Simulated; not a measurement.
# Lattice dynamics of Bi2Te3 (Tellurobismuthite, R-3m), part 2 of 2

Wanted: phonon frequencies of Bi2Te3 (Tellurobismuthite, R-3m) and what follows from them.

DFT PBEsol, scalar-relativistic, plane waves, PAW; PAW set soft_1.

So far. Step 3 (Relaxing to small forces for the phonons): The largest force component left is 0.32 meV/Å and the pressure is 0.001 GPa, within the tolerances set. The cell now holds 33.59 Å³/atom. The relaxed cell has a = 4.382, c = 30.305 Å (conventional setting).

## (4) Linear response at the zone centre

The zone centre is the only wavevector solved here; it holds the modes that light can see, as far as symmetry allows. No field response is asked.

input.yaml reads:

```yaml
crystal:
  lattice:
    - [2.190922489, 1.2649296888, 10.101658624]
    - [-2.190922489, 1.2649296888, 10.101658624]
    - [0.0, -2.5298593776, 10.101658624]
  atoms:
    - { symbol: Bi, position: [0.3998637602, 0.3998637602, 0.3998637602] }
    - { symbol: Bi, position: [0.6001362398, 0.6001362398, 0.6001362398] }
    - { symbol: Te, position: [0.0, 0.0, 0.0] }
    - { symbol: Te, position: [0.2099598863, 0.2099598863, 0.2099598863] }
    - { symbol: Te, position: [0.7900401137, 0.7900401137, 0.7900401137] }
kpoints:
  mp_grid: { grid: [9, 9, 9] }
hamiltonian:
  xc: pbesol
  pseudopotentials: { kind: paw, paw: { folder: soft_1 }, xc_functional: pbe }
scf:
  occupations: { method: gaussian, width: 0.01 }
output:
  eigenvalues: true
phonons:
  method: dfpt
```

Started as:

```
$ dft run input.yaml --threads 8 --pin off --max-ram 15360MiB --backend cpu --events-out ev --progress --plain --runs-dir out
```

Numbers of over 12 decimals in the logs are rounded to 6 here.

Output:

```text
[...]
Crystal: 5 atoms, lattice volume = 167.972 Å³
Basis set: ecut = 420 eV, 3297 PW (Γ), exchange–correlation on 144×144×144 points (8 copies of the dense FFT grid, shifted against one another)
Bands: 47, of which v1, the nominal top of the filled ones, is band 39 counted from 1 (38 counted from 0)
Symmetry: 12 space group operations
k-points: 205 of 729 (irreducible under 2 space group operations, time reversal used)
[...]
SCF iter   1: F=—  HF=-45194.979734 eV  |F-HF|=—  |Δ(HF+E_count)|=         —  Δρ=1.48e-2  dr2=5.81e-1  ethr=3.10e-3  ⟨swp⟩=10.2  Hψ=44032  notcnv=0
[...]
SCF iter  11: F=-45194.855536 eV  HF=-45194.855536 eV  |F-HF|=7.28e-12  |Δ(HF+E_count)|=  2.91e-11  Δρ=3.56e-8  dr2=4.15e-12  ethr=1.00e-12  ⟨swp⟩=13.5  Hψ=53404  notcnv=0
SCF 1 converged in 11 iterations: F = -45194.855536 eV  dr2 = 4.15e-12
[...]
DFPT response loops at Γ: preconditioner auto → Resta (q_TF=auto, 2.401 Å⁻¹)  ε∞=16.6 (no band partly filled); β = 1.00, the filter's whole step (`scf.mixing.beta` (0.50) is not read by the response loops at its default; to damp them type it under 1.00, their step now; it binds the ground state too); Broyden in place of MSR1
SCF converged after 11 iterations
Free energy (F): -45194.855536 eV
[...]
Internal energy: -45194.855536 eV  (E = F + TS)
E sigma→0 (E₀):  -45194.855536 eV
Fermi energy:    9.383014 eV
[...]
--- Band table (eV; the first three rows and the last of 205) ---
  k-point 0: bands = [... 35 lower, 7.5520, 8.3934, 8.3934, 9.2747, 9.4913, 9.9137, 9.9137, 11.1984, ... 4 higher]
  k-point 1: bands = [... 35 lower, 7.9108, 8.1374, 8.4023, 8.4706, 10.3010, 10.4487, 10.7116, 11.0734, ... 4 higher]
  k-point 2: bands = [... 35 lower, 7.4259, 8.2646, 8.4083, 8.7651, 10.3053, 10.6653, 10.8158, 11.6202, ... 4 higher]
  k-point 204: bands = [... 35 lower, 7.4278, 8.4602, 8.5006, 9.0045, 9.8816, 10.2272, 10.3828, 11.3314, ... 4 higher]
--- Phonons (Γ-DFPT): 6 representative perturbations + reference, on 205 of 729 k-points (Σ response iterations 19) ---
  k mesh reduced under 2 symmetry operations, with k and −k counted as one. Each operation leaves every solved perturbation unchanged. A smaller set is not used because it would not reduce the number of displacements times k-points to solve
  ASR residual: 1.988e-4 → 0.000e0 eV/Å²; symmetrization residual: 1.274e-4 eV/Å²
  ASR residual per site (eV/Å²): 9.47e-5 9.47e-5 1.99e-4 7.22e-5 7.22e-5
  Γ frequencies (cm⁻¹): 0.00 0.00 0.00 40.68 40.68 60.96 69.36 69.36 99.60 99.60 103.48 109.94 109.94 128.48 138.59
  non-analytic LO–TO correction: not included (Born effective charges unavailable; polar crystals: no LO–TO splitting at Γ)
```

Elapsed: 5.4 min, on 8 threads of Arm Neoverse V2, shared host; peak memory 5 GiB.

In the SCF lines HF is the Harris–Foulkes energy and dr2 the Hartree energy of the density residual, in eV; the loop may stop once dr2 is under the threshold and the program's other checks hold. Hψ counts applications of the Hamiltonian.

This step gave:

```yaml
sum_rule_residual_before_enforcement: 1.99e-4 eV/Å²
point_group: -3m
highest_optical_mode_at_the_zone_centre_no_lo_to_term: 138.6 cm⁻¹
lowest_optical_zone_centre_mode: 40.68 cm⁻¹
```

Without the LO-TO term. Patterns of degenerate modes are one choice out of their space. Modes at Γ, with each element's share of the kinetic energy:

```
mode  frequency (cm⁻¹)  symmetry  Bi %  Te %
   1               0.0  acoustic    52    48
   2               0.0  acoustic    52    48
   3               0.0  acoustic    52    48
   4              40.7        Eg    72    28
   5              40.7        Eg    72    28
   6              61.0       A1g    53    47
   7              69.4        Eu    43    57
   8              69.4        Eu    43    57
   9              99.6        Eu     5    95
  10              99.6        Eu     5    95
  11             103.5       A2u     8    92
  12             109.9        Eg    28    72
  13             109.9        Eg    28    72
  14             128.5       A2u    40    60
  15             138.6       A1g    47    53
```

Displacements in mode 4 (40.7 cm⁻¹), the largest set to 1:
```
Bi1  1.00  0.01  0.00
Bi2 -1.00 -0.01  0.00
Te3  0.00  0.00  0.00
Te4 -0.80  0.00  0.00
Te5  0.80  0.00  0.00
```

Displacements in mode 15 (138.6 cm⁻¹), the largest set to 1:
```
Bi1  0.00  0.00 -0.73
Bi2  0.00  0.00  0.73
Te3  0.00  0.00  0.00
Te4  0.00  0.00 -1.00
Te5  0.00  0.00  1.00
```

Before it was imposed, the acoustic sum rule was missed by 2.0e-4 eV/Å². Small misses are needed for a sound result but don't prove that mesh and cutoff are converged. The lowest optical mode is real, 40.7 cm⁻¹.

## (5) Summary of results

| Item | Value |
| --- | --- |
| space group after relaxation (within 0.01 Å) | R-3m |
| volume per atom | 33.6 Å³ |
| gap on the k-mesh | 0.217 eV |
| highest optical mode at the zone centre (no LO-TO term) | 139 cm⁻¹ |
| lowest optical zone-centre mode | 40.7 cm⁻¹ |
| imaginary modes at Γ (the only wavevector solved) | none |

In words: The structure is stable against zone-centre distortions, since no mode there is imaginary; other wavevectors were not solved, so zone-boundary instabilities are untested. Without the field, the optical modes at Γ span 41 to 139 cm⁻¹. No dispersion was computed. Spin-orbit coupling is left out, which can matter for the heavy elements here. The PAW files were made for PBE and serve the other functionals too. These are harmonic frequencies at zero temperature: anharmonic shifts, linewidths and thermal expansion are left out.

Comparison with the measured values:

| quantity | measured | PBEsol, PAW; PAW set soft_1 |
| --- | --- | --- |
| lattice constant a (Å) | 4.383 | 4.382 (-0.0 %) |
| lattice constant c (Å) | 30.487 | 30.305 (-0.6 %) |
| band gap (least gap) (eV) | 0.14 | 0.22 (+0.08 eV) |
| Raman mode, Eg (low) (cm⁻¹) | 35.8 | 41 (+13.6 %) |
| Raman mode, A1g (low) (cm⁻¹) | 62.5 | 61 (-2.5 %) |
| Raman mode, Eg (high) (cm⁻¹) | 103 | 110 (+6.7 %) |
| Raman mode, A1g (high) (cm⁻¹) | 134 | 139 (+3.4 %) |
| infrared mode, Eu infrared-active phonon … (cm⁻¹) | 57 | 69 (+22.3 %) |

Measured values from pmc:4431390 (2015), pmc:11014947 (2024), arxiv:1811.12168 (2018) and arxiv:1905.01429 (2019).

Verdict: Measured modes were matched to the nearest mode of that symmetry; at PBEsol, PAW; PAW set soft_1, 5 of them have a partner, and the computed frequencies miss them by 9.7 % on average (mean signed +8.7 %), which is a clear miss. The lattice constant a matches within 0.05 %: good agreement. The lattice constant c is off by -0.6 %: good agreement. The band gap is off by +0.08 eV. An optical gap can lie under the band gap by the exciton's binding. Spin-orbit coupling, left out here, can change the gap with such heavy elements. Zero-point and thermal motion shift the measured gap. The grades are ours: good and fair within 0.7 and 1.5 % for the lattice constant a, 0.8 and 2 % for the lattice constant c, 3 and 7 % for the Raman mode and 3 and 7 % for the infrared mode. For lattice constants, Raman mode and infrared mode the calculation has a static lattice, without zero-point motion or thermal expansion (measured at up to 300 K).

[Logs are printed without paths, hosts, clocks, repeated set-up lines and the standing remarks that a program may print on its own settings, such as how far it seeks lower states.]

[Hosts, paths, dates, database ids (printed as entryN), source tags and the programs' standing remarks are cut or masked in the printed files.]
